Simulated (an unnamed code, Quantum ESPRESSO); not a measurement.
# KF (Pm-3m): phonons by linear response

How does KF (Pm-3m) vibrate, and is this structure a minimum?

Method: DFT LDA, scalar-relativistic, plane waves, JTH PAW pseudopotentials, in Quantum ESPRESSO 7.5.

### Step 1. Set-up

The structure is cubic, space group Pm-3m (No. 221). Conventional cell: a = 3.259 Å, b = 3.259 Å, c = 3.259 Å, α = 90.00°, β = 90.00°, γ = 90.00°. Nearest to K lie 8 F at 2.82 Å. Nearest to F lie 8 K at 2.82 Å. Farther neighbours and most contacts between anions are not listed.

Structure file:

```
CELL_PARAMETERS angstrom
3.25895 0.00000 0.00000
0.00000 3.25895 0.00000
0.00000 0.00000 3.25895
ATOMIC_POSITIONS crystal
K 0.00000 0.00000 0.00000
F 0.50000 0.50000 0.50000
```

### Step 2. A probe with smearing

Before anything dear is run, a loose run with smearing shows whether this is a metal and how far the cell is from rest.

File probe.in:

```
&control
   calculation = 'scf'
   prefix = 'x'
   outdir = './tmp'
   pseudo_dir = './pseudo'
   tprnfor = .true.
   tstress = .true.
   verbosity = 'high'
/
&system
   ibrav = 1
   celldm(1) = 6.1585324
   nat = 2
   ntyp = 2
   ecutwfc = 50.0
   ecutrho = 250.0
   occupations = 'smearing'
   smearing = 'gaussian'
   degauss = 0.01
/
&electrons
   conv_thr = 1.0d-07
   mixing_beta = 0.7
   electron_maxstep = 100
/
ATOMIC_SPECIES
 K      39.0983  K.upf
 F      18.9984  F.upf
ATOMIC_POSITIONS crystal
 K      0.000000000   0.000000000   0.000000000
 F      0.500000000   0.500000000   0.500000000
K_POINTS automatic
 6 6 6 0 0 0
```

The run is started by

```sh
$ OMP_NUM_THREADS=1 mpirun -n 2 pw.x -nk 2 -in probe.in > probe.out
```

The log of the run:

```text
[banners, grids, parts of the stress and lines that vanish by symmetry left out]
Program PWSCF v.7.5
     file K.upf: wavefunction(s)  3S 4S 3P 4P 0D renormalized
     file F.upf: wavefunction(s)  0S 2P 0P renormalized
[...]
kinetic-energy cutoff     =      50.0000  Ry
     charge density cutoff     =     250.0000  Ry
     scf convergence threshold =      1.0E-07
[...]
Exchange-correlation= SLA PW NOGX NOGC
                           (   1   4   0   0   0   0   0)
[...]
48 Sym. Ops., with inversion, found
[...]
(     0          1          0      )
                  (     0          0          1      )
[...]
(  0.0000000  1.0000000  0.0000000 )
                  (  0.0000000  0.0000000  1.0000000 )
[...]
(     0         -1          0      )
                  (     0          0          1      )
[...]
(  0.0000000 -1.0000000  0.0000000 )
[...]
(     0          0          1      )
                  (     1          0          0      )
[...]
( -1.0000000  0.0000000  0.0000000 )
                  (  0.0000000  1.0000000  0.0000000 )
[...]
number of k points=    20  Gaussian smearing, width (Ry)=  0.0100
[...]
End of self-consistent calculation
[...]
the Fermi energy is     7.3714 ev
!    total energy              =    -168.36677333 Ry
[...]
convergence has been achieved in   7 iterations
[...]
atom    1 type  1   force =     0.00000000    0.00000000    0.00000000
     atom    2 type  2   force =     0.00000000    0.00000000    0.00000000
[...]
Total force =     0.000000     Total SCF correction =     0.000000
[...]
total   stress  (Ry/bohr**3)                   (kbar)     P=      -58.46
[...]
XML data file, charge density, pseudopotentials, collected wavefunctions

   JOB DONE.
```

Run time: 2.9 s. Hardware: 2 MPI ranks of Arm Neoverse V2, shared host; 5.7 s of CPU time.

This step gave:

* volume per atom: 17.31 Å³
* pressure: -5.846 GPa
* gap on the k-mesh: 5.912 eV

A gap of 5.9 eV opens on this mesh, so the crystal is taken as an insulator; the start stands at -5.8 GPa.

### Step 3. Relaxation

Frequencies change by per cents with a per cent of volume, so the structure is first brought to rest at this level of theory.

File relax.in:

```
&control
   calculation = 'vc-relax'
   prefix = 'x'
   outdir = './tmp'
   pseudo_dir = './pseudo'
   tprnfor = .true.
   tstress = .true.
   forc_conv_thr = 2.0d-05
   etot_conv_thr = 1.0d-07
   nstep = 40
/
&system
   ibrav = 1
   celldm(1) = 6.1585324
   nat = 2
   ntyp = 2
   ecutwfc = 50.0
   ecutrho = 250.0
   occupations = 'fixed'
   nbnd = 10
/
&electrons
   conv_thr = 1.0d-11
   mixing_beta = 0.7
   electron_maxstep = 100
/
&ions
/
&cell
   press_conv_thr = 0.1
/
ATOMIC_SPECIES
 K      39.0983  K.upf
 F      18.9984  F.upf
ATOMIC_POSITIONS crystal
 K      0.000000000   0.000000000   0.000000000
 F      0.500000000   0.500000000   0.500000000
K_POINTS automatic
 6 6 6 0 0 0
```

The run is started by

```sh
$ OMP_NUM_THREADS=1 mpirun -n 2 pw.x -nk 2 -in relax.in > relax.out
```

The log of the run:

```text
[banners, grids, parts of the stress and lines that vanish by symmetry left out]
[banner, memory and clock lines left out]
Program PWSCF v.7.5

[...]
kinetic-energy cutoff     =      50.0000  Ry
     charge density cutoff     =     250.0000  Ry
     scf convergence threshold =      1.0E-11
[...]
energy convergence thresh.=      1.0E-07
     force convergence thresh. =      2.0E-05
     press convergence thresh. =      1.0E-01
     Exchange-correlation= SLA PW NOGX NOGC
                           (   1   4   0   0   0   0   0)
[...]
48 Sym. Ops., with inversion, found
[...]
number of k points=    20
[...]
End of self-consistent calculation
[...]
highest occupied, lowest unoccupied level (ev):     2.2626    8.1742
!    total energy              =    -168.36677333 Ry
[...]
convergence has been achieved in  14 iterations
[...]
atom    1 type  1   force =     0.00000000    0.00000000    0.00000000
     atom    2 type  2   force =     0.00000000    0.00000000    0.00000000
     Total force =     0.000000     Total SCF correction =     0.000000
[...]
total   stress  (Ry/bohr**3)                   (kbar)     P=      -58.58
[...]
number of bfgs steps    =   0
[...]
CELL_PARAMETERS (alat=  6.15853240)
[...]
ATOMIC_POSITIONS (crystal)
K                0.0000000000        0.0000000000        0.0000000000
F                0.5000000000        0.5000000000        0.5000000000
[...]
New effective cutoffs (rho, wfc):  252.74   51.00
[...]
End of self-consistent calculation
[...]
highest occupied, lowest unoccupied level (ev):     2.5013    8.6209
!    total energy              =    -168.36937845 Ry
[...]
convergence has been achieved in  15 iterations
[...]
atom    1 type  1   force =     0.00000000    0.00000000    0.00000000
     atom    2 type  2   force =     0.00000000    0.00000000    0.00000000
     Total force =     0.000000     Total SCF correction =     0.000000
[...]
total   stress  (Ry/bohr**3)                   (kbar)     P=      -52.13
[...]
number of bfgs steps    =   1
[...]
WARNING: bfgs curvature condition failed, Theta= 0.917
[...]
CELL_PARAMETERS (alat=  6.15853240)
[...]
ATOMIC_POSITIONS (crystal)
K                0.0000000000        0.0000000000        0.0000000000
F                0.5000000000        0.5000000000        0.5000000000
[...]
New effective cutoffs (rho, wfc):  260.54   52.58
[...]
End of self-consistent calculation
[...]
highest occupied, lowest unoccupied level (ev):     2.8811    9.3372
!    total energy              =    -168.37254807 Ry
[...]
convergence has been achieved in  16 iterations
[...]
atom    1 type  1   force =     0.00000000    0.00000000    0.00000000
     atom    2 type  2   force =     0.00000000    0.00000000    0.00000000
     Total force =     0.000000     Total SCF correction =     0.000000
[...]
total   stress  (Ry/bohr**3)                   (kbar)     P=      -39.45
[...]
number of bfgs steps    =   2
[...]
CELL_PARAMETERS (alat=  6.15853240)
[...]
ATOMIC_POSITIONS (crystal)
[...]
New effective cutoffs (rho, wfc):  272.93   55.08
[...]
End of self-consistent calculation
[...]
atom    2 type  2   force =     0.00000000    0.00000000    0.00000000
     Total force =     0.000000     Total SCF correction =     0.000000
[...]
total   stress  (Ry/bohr**3)                   (kbar)     P=      -11.69
[...]
number of bfgs steps    =   3
[...]
CELL_PARAMETERS (alat=  6.15853240)
[...]
ATOMIC_POSITIONS (crystal)
[...]
New effective cutoffs (rho, wfc):  278.07   56.11
[...]
End of self-consistent calculation
[...]
highest occupied, lowest unoccupied level (ev):     3.7704   11.0370
!    total energy              =    -168.37536719 Ry
[...]
convergence has been achieved in  19 iterations
[...]
atom    1 type  1   force =     0.00000000    0.00000000    0.00000000
     atom    2 type  2   force =     0.00000000    0.00000000    0.00000000
     Total force =     0.000000     Total SCF correction =     0.000000
[...]
total   stress  (Ry/bohr**3)                   (kbar)     P=        2.87
[...]
number of bfgs steps    =   4
[...]
CELL_PARAMETERS (alat=  6.15853240)
[...]
ATOMIC_POSITIONS (crystal)
[...]
New effective cutoffs (rho, wfc):  277.06   55.91
[...]
End of self-consistent calculation
[...]
highest occupied, lowest unoccupied level (ev):     3.7164   10.9358
!    total energy              =    -168.37537710 Ry
[...]
convergence has been achieved in  20 iterations
[...]
atom    1 type  1   force =     0.00000000    0.00000000    0.00000000
     atom    2 type  2   force =     0.00000000    0.00000000    0.00000000
     Total force =     0.000000     Total SCF correction =     0.000000
[...]
total   stress  (Ry/bohr**3)                   (kbar)     P=       -0.14
[...]
number of bfgs steps    =   5
[...]
CELL_PARAMETERS (alat=  6.15853240)
[...]
ATOMIC_POSITIONS (crystal)
[...]
New effective cutoffs (rho, wfc):  277.11   55.92
[...]
End of self-consistent calculation
[...]
highest occupied, lowest unoccupied level (ev):     3.7188   10.9406
!    total energy              =    -168.37537712 Ry
[...]
convergence has been achieved in  19 iterations
[...]
atom    1 type  1   force =     0.00000000    0.00000000    0.00000000
     atom    2 type  2   force =     0.00000000    0.00000000    0.00000000
     Total force =     0.000000     Total SCF correction =     0.000000
[...]
total   stress  (Ry/bohr**3)                   (kbar)     P=       -0.00
[...]
bfgs converged in   7 scf cycles and   6 bfgs steps
[...]
End of BFGS Geometry Optimization
     Final enthalpy           =    -168.3753771203 Ry
     File ./tmp/x.bfgs deleted, as requested
[...]
CELL_PARAMETERS (alat=  6.15853240)
[...]
ATOMIC_POSITIONS (crystal)
K                0.0000000000        0.0000000000        0.0000000000
F                0.5000000000        0.5000000000        0.5000000000
[...]
Final scf calculation at the relaxed structure.
[...]
kinetic-energy cutoff     =      50.0000  Ry
     charge density cutoff     =     250.0000  Ry
     scf convergence threshold =      1.0E-13
[...]
press convergence thresh. =      1.0E-01
     Exchange-correlation= SLA PW NOGX NOGC
                           (   1   4   0   0   0   0   0)
[...]
48 Sym. Ops., with inversion, found
[...]
number of k points=    20
[...]
End of self-consistent calculation
[...]
highest occupied, lowest unoccupied level (ev):     3.7184   10.9405
!    total energy              =    -168.37421191 Ry
[...]
convergence has been achieved in  16 iterations
[...]
atom    1 type  1   force =     0.00000000    0.00000000    0.00000000
     atom    2 type  2   force =     0.00000000    0.00000000    0.00000000
     Total force =     0.000000     Total SCF correction =     0.000000
[...]
total   stress  (Ry/bohr**3)                   (kbar)     P=        1.84
[...]
XML data file, charge density, pseudopotentials, collected wavefunctions
```

Run time: 30 s. Hardware: 2 MPI ranks; 61 s of CPU time.

The steps of the relaxation:

```tsv
step	energy less that of the first step (eV)	largest force (eV/Å)	pressure (GPa)	volume (Å³)
1	0.0000	0.0000	-5.86	34.61
2	-0.0354	0.0000	-5.21	33.59
3	-0.0786	0.0000	-3.95	32.09
4	-0.1145	0.0000	-1.17	29.93
5	-0.1169	0.0000	0.29	29.11
6	-0.1171	0.0000	-0.01	29.26
7	-0.1171	0.0000	0.00	29.26
8	-0.1012	0.0000	0.18	29.26
```

```tsv
conventional cell, symmetrised	before	after	change
a (Å)	3.259	3.081	-5.4 %
b (Å)	3.259	3.081	-5.4 %
c (Å)	3.259	3.081	-5.4 %
volume (Å³/atom)	17.31	14.63	-15.5 %
```

Final coordinates:

```xyz
2
Lattice="3.0814 0.0000 0.0000 0.0000 3.0814 0.0000 0.0000 0.0000 3.0814" Properties=species:S:1:pos:R:3 pbc="T T T"
K     0.0000    0.0000    0.0000
F     1.5407    1.5407    1.5407
```

The last row of the table of steps is pw.x's closing run on a basis chosen anew for the final cell, so its energy can jump.

Read from the output:

```
volume per atom   : 14.63 Å³
pressure          : 0.1840 GPa
gap on the k-mesh : 7.222 eV
```

The volume changes by -15.5 % from the cell with which this run began.

### Step 4. Self-consistent run for the response

Perturbation theory inherits every error of the wavefunctions, so the threshold is set near the limit of the arithmetic. With a gap, occupations are fixed, which also allows the response to an electric field.

File scf.in:

```
&control
   calculation = 'scf'
   prefix = 'x'
   outdir = './tmp'
   pseudo_dir = './pseudo'
   tprnfor = .true.
   tstress = .true.
/
&system
   ibrav = 1
   celldm(1) = 5.82293978
   nat = 2
   ntyp = 2
   ecutwfc = 50.0
   ecutrho = 250.0
   occupations = 'fixed'
   nbnd = 10
/
&electrons
   conv_thr = 1.0d-12
   mixing_beta = 0.7
   electron_maxstep = 100
/
ATOMIC_SPECIES
 K      39.0983  K.upf
 F      18.9984  F.upf
ATOMIC_POSITIONS crystal
 K      0.000000000   0.000000000   0.000000000
 F      0.500000000   0.500000000   0.500000000
K_POINTS automatic
 8 8 8 0 0 0
```

The run is started by

```sh
$ OMP_NUM_THREADS=1 mpirun -n 2 pw.x -nk 2 -in scf.in > scf.out
```

The log of the run:

```text
[banners, grids, parts of the stress and lines that vanish by symmetry left out]
[banner, memory and clock lines left out]
Program PWSCF v.7.5

[...]
kinetic-energy cutoff     =      50.0000  Ry
     charge density cutoff     =     250.0000  Ry
     scf convergence threshold =      1.0E-12
[...]
Exchange-correlation= SLA PW NOGX NOGC
                           (   1   4   0   0   0   0   0)
[...]
48 Sym. Ops., with inversion, found
[...]
number of k points=    35
[...]
End of self-consistent calculation
[...]
highest occupied, lowest unoccupied level (ev):     3.7183   10.9405
!    total energy              =    -168.37421492 Ry
[...]
convergence has been achieved in  14 iterations
[...]
atom    1 type  1   force =     0.00000000    0.00000000    0.00000000
     atom    2 type  2   force =     0.00000000    0.00000000    0.00000000
     Total force =     0.000000     Total SCF correction =     0.000000
[...]
total   stress  (Ry/bohr**3)                   (kbar)     P=        1.83
[...]
XML data file, charge density, pseudopotentials, collected wavefunctions
```

Wall time 5.6 s (2 MPI ranks); 11 s of CPU time.

Numbers from this step:

| Quantity | Value |
| --- | --- |
| pressure | 0.1830 GPa |

The cell stands at 0.18 GPa, close enough for phonons.

(Continued in part 2 of 4.)

[Host names and launcher messages were left out of these logs when they were recorded.]

[Logs are printed without paths, hosts, clocks, repeated set-up lines and the standing remarks that a program may print on its own settings, such as how far it seeks lower states.]

[Hosts, paths, dates, database ids (printed as entryN), source tags and the programs' standing remarks are cut or masked in the printed files.]
